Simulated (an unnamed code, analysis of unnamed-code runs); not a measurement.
# CaC2 (C2/m): vanadium_Ca, q = −1, part 2 of 2

How does the lattice of CaC2 (C2/m) respond to vanadium_Ca at charge −1, and which states lie at the filling edge? The model is a cell of 48 host atoms with 1 Ca taken out and 1 V put in.

unnamed code; plane-wave PAW DFT, PBEsol; relaxation and single points of a defect supercell at fixed charge in a uniform background.

So far: The starting structure; Geometry, PBEsol.

## (2) Geometry, PBEsol (continued)

Level of this step: plane-wave PAW DFT, PBEsol; relaxation of all atoms of a defect supercell at fixed charge in a uniform background (unnamed code).

Relaxation path:

```
step  energy less that of the first step (eV)  largest force component (eV/Å)
   1                                   0.0000                          7.4534
   2                                  -3.5891                          1.1925
   3                                  -4.4680                          1.1066
   4                                  -4.8591                          0.9045
   5                                  -4.9750                          0.5515
   6                                  -5.0436                          0.6839
   7                                  -5.0721                          0.1255
   8                                  -5.0487                          0.1551
   9                                  -5.0762                          0.1756
  10                                  -5.0788                          0.0674
  11                                  -5.0796                          0.0164
  12                                  -5.0793                          0.0533
  13                                  -5.0800                          0.0221
  14                                  -5.0801                          0.0110
  15                                  -5.0801                          0.0047
```

Relaxation steps 8, 12 were tried and not accepted.

The atoms that moved most (Å, from the sites as typed, ahead of the random displacement, the mean shift of all atoms taken out):

```
atom      dx      dy      dz  length
 C19   0.103   0.590   0.314   0.676
 C23   0.102  -0.590   0.314   0.676
 C25   0.322  -0.107   0.361   0.495
 C29   0.321   0.107   0.361   0.495
  V6  -0.249   0.000   0.358   0.436
 C44  -0.244   0.055  -0.272   0.369
 C48  -0.244  -0.055  -0.272   0.369
 Ca2  -0.144   0.000  -0.274   0.310
```

The largest force component ends at 0.0047 eV/Å, within the tolerance of 0.01 eV/Å. The energy fell by 5.08 eV, counted from the randomly displaced start.

Neighbours of V6 at the end:

```
atom  distance (Å)
 C45         1.936
 C19         2.046
 C23         2.046
 C48         2.391
 C44         2.391
 C34         2.546
 C38         2.546
 C22         3.148
 C27         3.198
```

## (3) Levels and charges at this geometry

This run also reports how far each state near the gap is spread.

qm1.point/input.yaml

```yaml
crystal:
  checkpoint: "../qm1.relax_smeared.run"
  host: checkpoint
total_charge: -1
basis:
  ecutwfc: 280
  xc_grid: 2
hamiltonian:
  xc: pbesol
kpoints:
  mp_grid: { grid: [1, 1, 1] }
scf:
  occupations: { method: fermi_dirac, width: 0.01 }
  max_iter: 80
output:
  forces: true
  eigenvalues: true
  charged_corrections:
    epsilon: [[4.32, 0.0, -0.05], [0.0, 3.7, 0.0], [-0.05, 0.0, 4.23]]
    static_epsilon: [[8.89, 0.0, 0.78], [0.0, 9.15, 0.0], [0.78, 0.0, 9.66]]
    defect_position: [0.626691, 0.526335, 0.399644]
  eigenstates: { localisation: true }
  populations: true
  band_densities: [{ bands: [v1, v1] }, { bands: [c1, c1] }]
  write_density: true
  write_potential: true
  volumetric_format: npy
checkpoint:
  read: "../qm1.relax_smeared.run"
  write: "../qm1.point.run"
  compress: false
  write_wavefunctions: false
  write_every: 100000
```

Launch:

```sh
$ dft run input.yaml --threads 4 --pin off --max-ram 7536MiB --backend cpu --events-out ev --progress --plain --runs-dir out
```

Numbers of over 12 decimals in the logs are rounded to 6 here.

What it wrote:

```text
[...]
crystal.checkpoint: the structure is that of <dir>, a `relax` run, at its step 15: its result, under pbesol at a charge of -1 e; 48 atoms read, 0 with a starting moment; crystal.structure_sha256 for this input is
[...]
Crystal: 48 atoms, lattice volume = 751.014 Å³
Basis set: ecut = 280 eV, 8015 PW (Γ), exchange–correlation on 144×108×144 points (8 copies of the dense FFT grid, shifted against one another)
Bands: 194, of which v1, the nominal top of the filled ones, is band 146 counted from 1 (145 counted from 0)
Symmetry: 1 space group operations
[...]
k-points: 1
[...]
Stability of the state it starts from, as read at its close in the unpolarized treatment: not read negative (Ritz values of 1 − χ₀K, real part plus size of imaginary part, from 1.2 to 1.5, by its mixing steps under no symmetry)
[...]
SCF iter   1: F=—  HF=-37663.739941 eV  |F-HF|=—  |Δ(HF+E_count)|=         —  Δρ=3.81e-6  dr2=6.57e-8  ethr=7.13e-11  ⟨swp⟩=3.0  Hψ=470  notcnv=0
[...]
SCF iter   3: F=-37663.739941 eV  HF=-37663.739941 eV  |F-HF|=6.96e-9  |Δ(HF+E_count)|=   1.63e-8  Δρ=1.43e-6  dr2=1.31e-8  ethr=2.25e-11  ⟨swp⟩=5.0  Hψ=909  notcnv=0
SCF 1 converged in 3 iterations: F = -37663.739941 eV  dr2 = 1.31e-8
[...]
SCF converged after 3 iterations
Free energy (F): -37663.739941 eV
[...]
Internal energy: -37663.717805 eV  (E = F + TS)
E sigma→0 (E₀):  -37663.728873 eV
Entropy (-TS):   -0.022135 eV (-0.461 meV/atom)
Fermi energy:    6.527220 eV
[...]
--- Forces (eV/Å), atoms counted from 1 ---
  atom   1  Ca    -0.00057860     0.00002018    -0.00066209
  atom   2  Ca     0.00017590    -0.00011999    -0.00006841
  [... 3 atoms left out ...]
  atom   6  V      0.00067851    -0.00028139    -0.00485014
  [... 12 atoms left out ...]
  atom  19  C     -0.00219410     0.00121114     0.00049943
  [... 2 atoms left out ...]
  atom  22  C     -0.00033439     0.00007616     0.00124228
  atom  23  C     -0.00253833    -0.00099875     0.00033835
  [... 3 atoms left out ...]
  atom  27  C     -0.00141174     0.00002445     0.00017509
  [... 6 atoms left out ...]
  atom  34  C      0.00102590    -0.00057477    -0.00258502
  [... 3 atoms left out ...]
  atom  38  C      0.00063106     0.00069748    -0.00250698
  [... 5 atoms left out ...]
  atom  44  C     -0.00131462     0.00229181     0.00331460
  atom  45  C      0.00181400    -0.00076166    -0.00089611
  [... 2 atoms left out ...]
  atom  48  C     -0.00151301    -0.00203849     0.00359493
  max |Σ_I F_I| component: 8.96e-5 eV/Å
[...]
F Makov-Payne    = n/a  (the rows are of the electrons' constant alone; dft place-levels tells what screens the charge)
[...]
--- Band table (eV) ---
[...]
--- Löwdin populations: 48 sites ---
  site symbol       q [e]
     0     Ca      8.3730
     1     Ca      8.3597
  [... 3 atoms left out ...]
     5      V     12.1694
  [... 12 atoms left out ...]
    18      C      4.4563
  [... 2 atoms left out ...]
    21      C      4.7042
    22      C      4.4563
  [... 3 atoms left out ...]
    26      C      4.6523
  [... 6 atoms left out ...]
    33      C      4.7226
  [... 3 atoms left out ...]
    37      C      4.7226
  [... 5 atoms left out ...]
    43      C      4.6609
    44      C      4.5220
  [... 2 atoms left out ...]
    47      C      4.6609
  spilling = 0.013775 (of n_electrons = 292.000000)
--- Band densities, each state counted as filled ---
  window                                       electrons  max residual (eV)  cut levels
  bands: [v1, v1]                               2.000000             3.1e-9           0
  bands: [c1, c1]                               2.000000             5.8e-9           0
```

The job ended after 1.4 s (4 threads of Intel Xeon 6975P-C (Granite Rapids), shared host; peak memory 0.72 GiB).

From eigenstates.tsv, first k-point; energies on the run's zero. The participation number counts the atoms that a state is spread over, of 48; bands count from 0.

```
spin  band  energy (eV)  occupation  participation  largest share on  share
both   141        4.350        2.00           25.6               C48   0.08
both   142        4.435        2.00           15.1               C25   0.12
both   143        4.489        2.00           19.9               C33   0.09
both   144        6.293        2.00            6.5                V6   0.36
both   145        6.516        1.52            4.9                V6   0.42
both   146        6.539        0.48            4.3                V6   0.46
both   147        7.492        0.00           26.1               C43   0.07
both   148        7.567        0.00           19.3               C42   0.10
both   149        7.764        0.00           29.9                V6   0.10
both   150        7.839        0.00           22.6                V6   0.11
both   151        7.854        0.00           32.2                V6   0.06
```

Valence electrons by atom (Löwdin), nearest atoms first, with the excess over far atoms of the same element, which can also hold differences between inequivalent host sites (the log counts sites from 0):

```
atom  distance from the centre (Å)  electrons  excess
  V6                          0.43     12.169       -
 C23                          1.94      4.456  -0.249
 C19                          1.96      4.456  -0.249
 C45                          2.34      4.522  -0.184
 C48                          2.38      4.661  -0.045
 C44                          2.40      4.661  -0.045
 C34                          2.74      4.723   0.017
 C22                          2.76      4.704  -0.002
```

Electrostatic potential energy in the ac plane at fractional y = 0.526, through the centre, with atoms of Ca and V and C within 0.45 Å of it. With pseudopotentials it is smooth inside the atoms' cores, unlike the true potential.

Values in eV, 13 rows by 16 columns, each cell a mean:
```
  2  -5 -32 -18   6   9   9   8   9  10   9   7   7   8   3 -17
 -5 -38 -25   2  -8   0   6   9  10   9   9  10  10   9   8   8
-11  -9   2 -29 -35 -23   4   8   6   7   9  10  10  10   9   4
  6   8  -8 -26 -39  -8   1 -10  -1   8  10  10  10  10   9   6
 10   8   5  -5   2  -5 -33 -16   5   7   9  10  10  10   9  10
  9   8   9   9   0 -22 -13   2 -18  -6  10   9   8   9  10  10
  8   9  10   7   1   2   6 -22 -19   7   3 -11  -3   8   9   8
 10  10   9   8   8   9   5   3   8  -4 -20 -20   0   4   8   9
  8   8  10  10  10  10  10  10  -2 -23 -18 -20 -32  -8   5   9
  2   8  10  10  10  10  10   7  -5  -6 -14 -37 -38 -21   6   0
  4   9   9  10  10  10  10   9   8   7   0 -16 -14   2 -19 -17
 -1  -3   8   9   8   8  10  10   9   8   7   7   3 -22 -25   1
-35   0   4  -3   2   8  10   9   8   9  10   7  -2  -6   4 -12
```
Columns run along a (12.2 Å; values clipped at the 3rd and 97th percentile), rows up along c (12.2 Å). Atoms in or near the plane, at fractional coordinates: Ca at (0.11, 0.88), V at (0.65, 0.39), C at (0.02, 0.04), C at (0.52, 0.54), C at (0.28, 0.73), C at (0.77, 0.23), C at (0.22, 0.78), C at (0.72, 0.30).

Valence density in the ac plane at fractional y = 0.526, through the centre, with atoms of Ca and V and C within 0.45 Å of it. It is the smooth field of the valence electrons, not physical close to the nuclei.

Ten steps, logarithmic in the rise over the least value, from '0' (0 e/Å³) to '9' (13 e/Å³), each cell a mean:
```
4312466531001100000000011110012455
2135776411222111000000111000013443
1367764223333221000011110000122221
2577532345544321000111100000111100
3553224555554321001110000000000001
2211245566554211121100000000000001
0012345555542124431000000000000000
0012334455322466420011110000000000
0011233332135775311222210000110000
0011122211356652124443100011110000
0000110002455312355532000111100000
0000000012321124565420012321100000
0000001111101235553101356532111000
0000011100001344321025897532221110
0001111000012222100279985444332210
0011110000011110012699854555443210
0111000000000000124776455565543210
2110000000000001123433455665542112
2100000000000011111223455555422344
1001111000000111111123344543235654
1123221000000100001112333322367642
3444310000000000000111221113566411
5553200111000000000001100124542124
6532123431000000000000000122211245
```
Columns run along a (12.2 Å), rows up along c (12.2 Å). Atoms in or near the plane, at fractional coordinates: Ca at (0.11, 0.88), V at (0.65, 0.39), C at (0.02, 0.04), C at (0.52, 0.54), C at (0.28, 0.73), C at (0.77, 0.23), C at (0.22, 0.78), C at (0.72, 0.30).

From the caveats of place-levels on the PBEsol run of this state at the zone centre alone, each cut to its opening words:

- charge −1: it parts from the run at its places by a charge that spreads by about 2 Å along one vector (1.2 Å or more is wide), by its potential at epsilon [[4.32, 0, [...]
- charge −1: its only k-point is the zone centre, where a defect's energies can be off by tenths of an eV or more

## (4) Outcome

```yaml
charge: −1
total_moment: none, the run has no spin polarisation
energy_over_the_lowest_state_of_this_charge_uncorrected: 0.44 eV
energy_gained_in_the_first_finished_relaxation_of_this_state_as_set_up: 5.08 eV, from the randomly displaced start
largest_displacement_from_the_ideal_sites: 0.68 Å
neighbours_of_v6: C 1.94, C 2.05, C 2.05, C 2.39, C 2.39, C 2.55, C 2.55 Å
move_of_v6_off_its_site: 0.44 Å
states_at_the_filling_edge: filled in part
```

**Reading.** At charge −1 the cell relaxes by 5.08 eV from its start (a figure that depends in part on that start) in its first finished relaxation; after the last one (PBEsol) atoms stand up to 0.68 Å from the ideal sites. place-levels (PBEsol) holds charge −1 at 2 μB (lowest) and 0 μB (0.42 eV over the lowest). Another run of this charge, with another spin or start, lies 0.44 eV lower under PBEsol at the zone centre alone, so this is not the ground state. The energy fell by 5.080 eV from the randomly displaced start; against the sites as typed, C19 ends farthest off, by 0.68 Å, once the mean shift is taken out. Under PBEsol at the zone centre alone, some levels at the filling edge are filled in part, under a smearing of 0.01 eV. What this leaves open: sampling at the zone centre alone can move energies of charged and open-shell states by tenths of an eV or more in cells of this size; the images are only 7.6 Å apart; PBEsol makes the gap too small and tends to spread out bound carriers.

[Logs are printed without paths, hosts, clocks, repeated set-up lines and the standing remarks that a program may print on its own settings, such as how far it seeks lower states.]

[Hosts, paths, dates, database ids (printed as entryN), source tags and the programs' standing remarks are cut or masked in the printed files.]

[A defect's name tells the site on which it was built; relaxed atoms can leave that site.]

[For some hosts the program warned that the k-mesh of the response run may be too coarse for force constants and the static dielectric constant; such warnings are not shown here.]
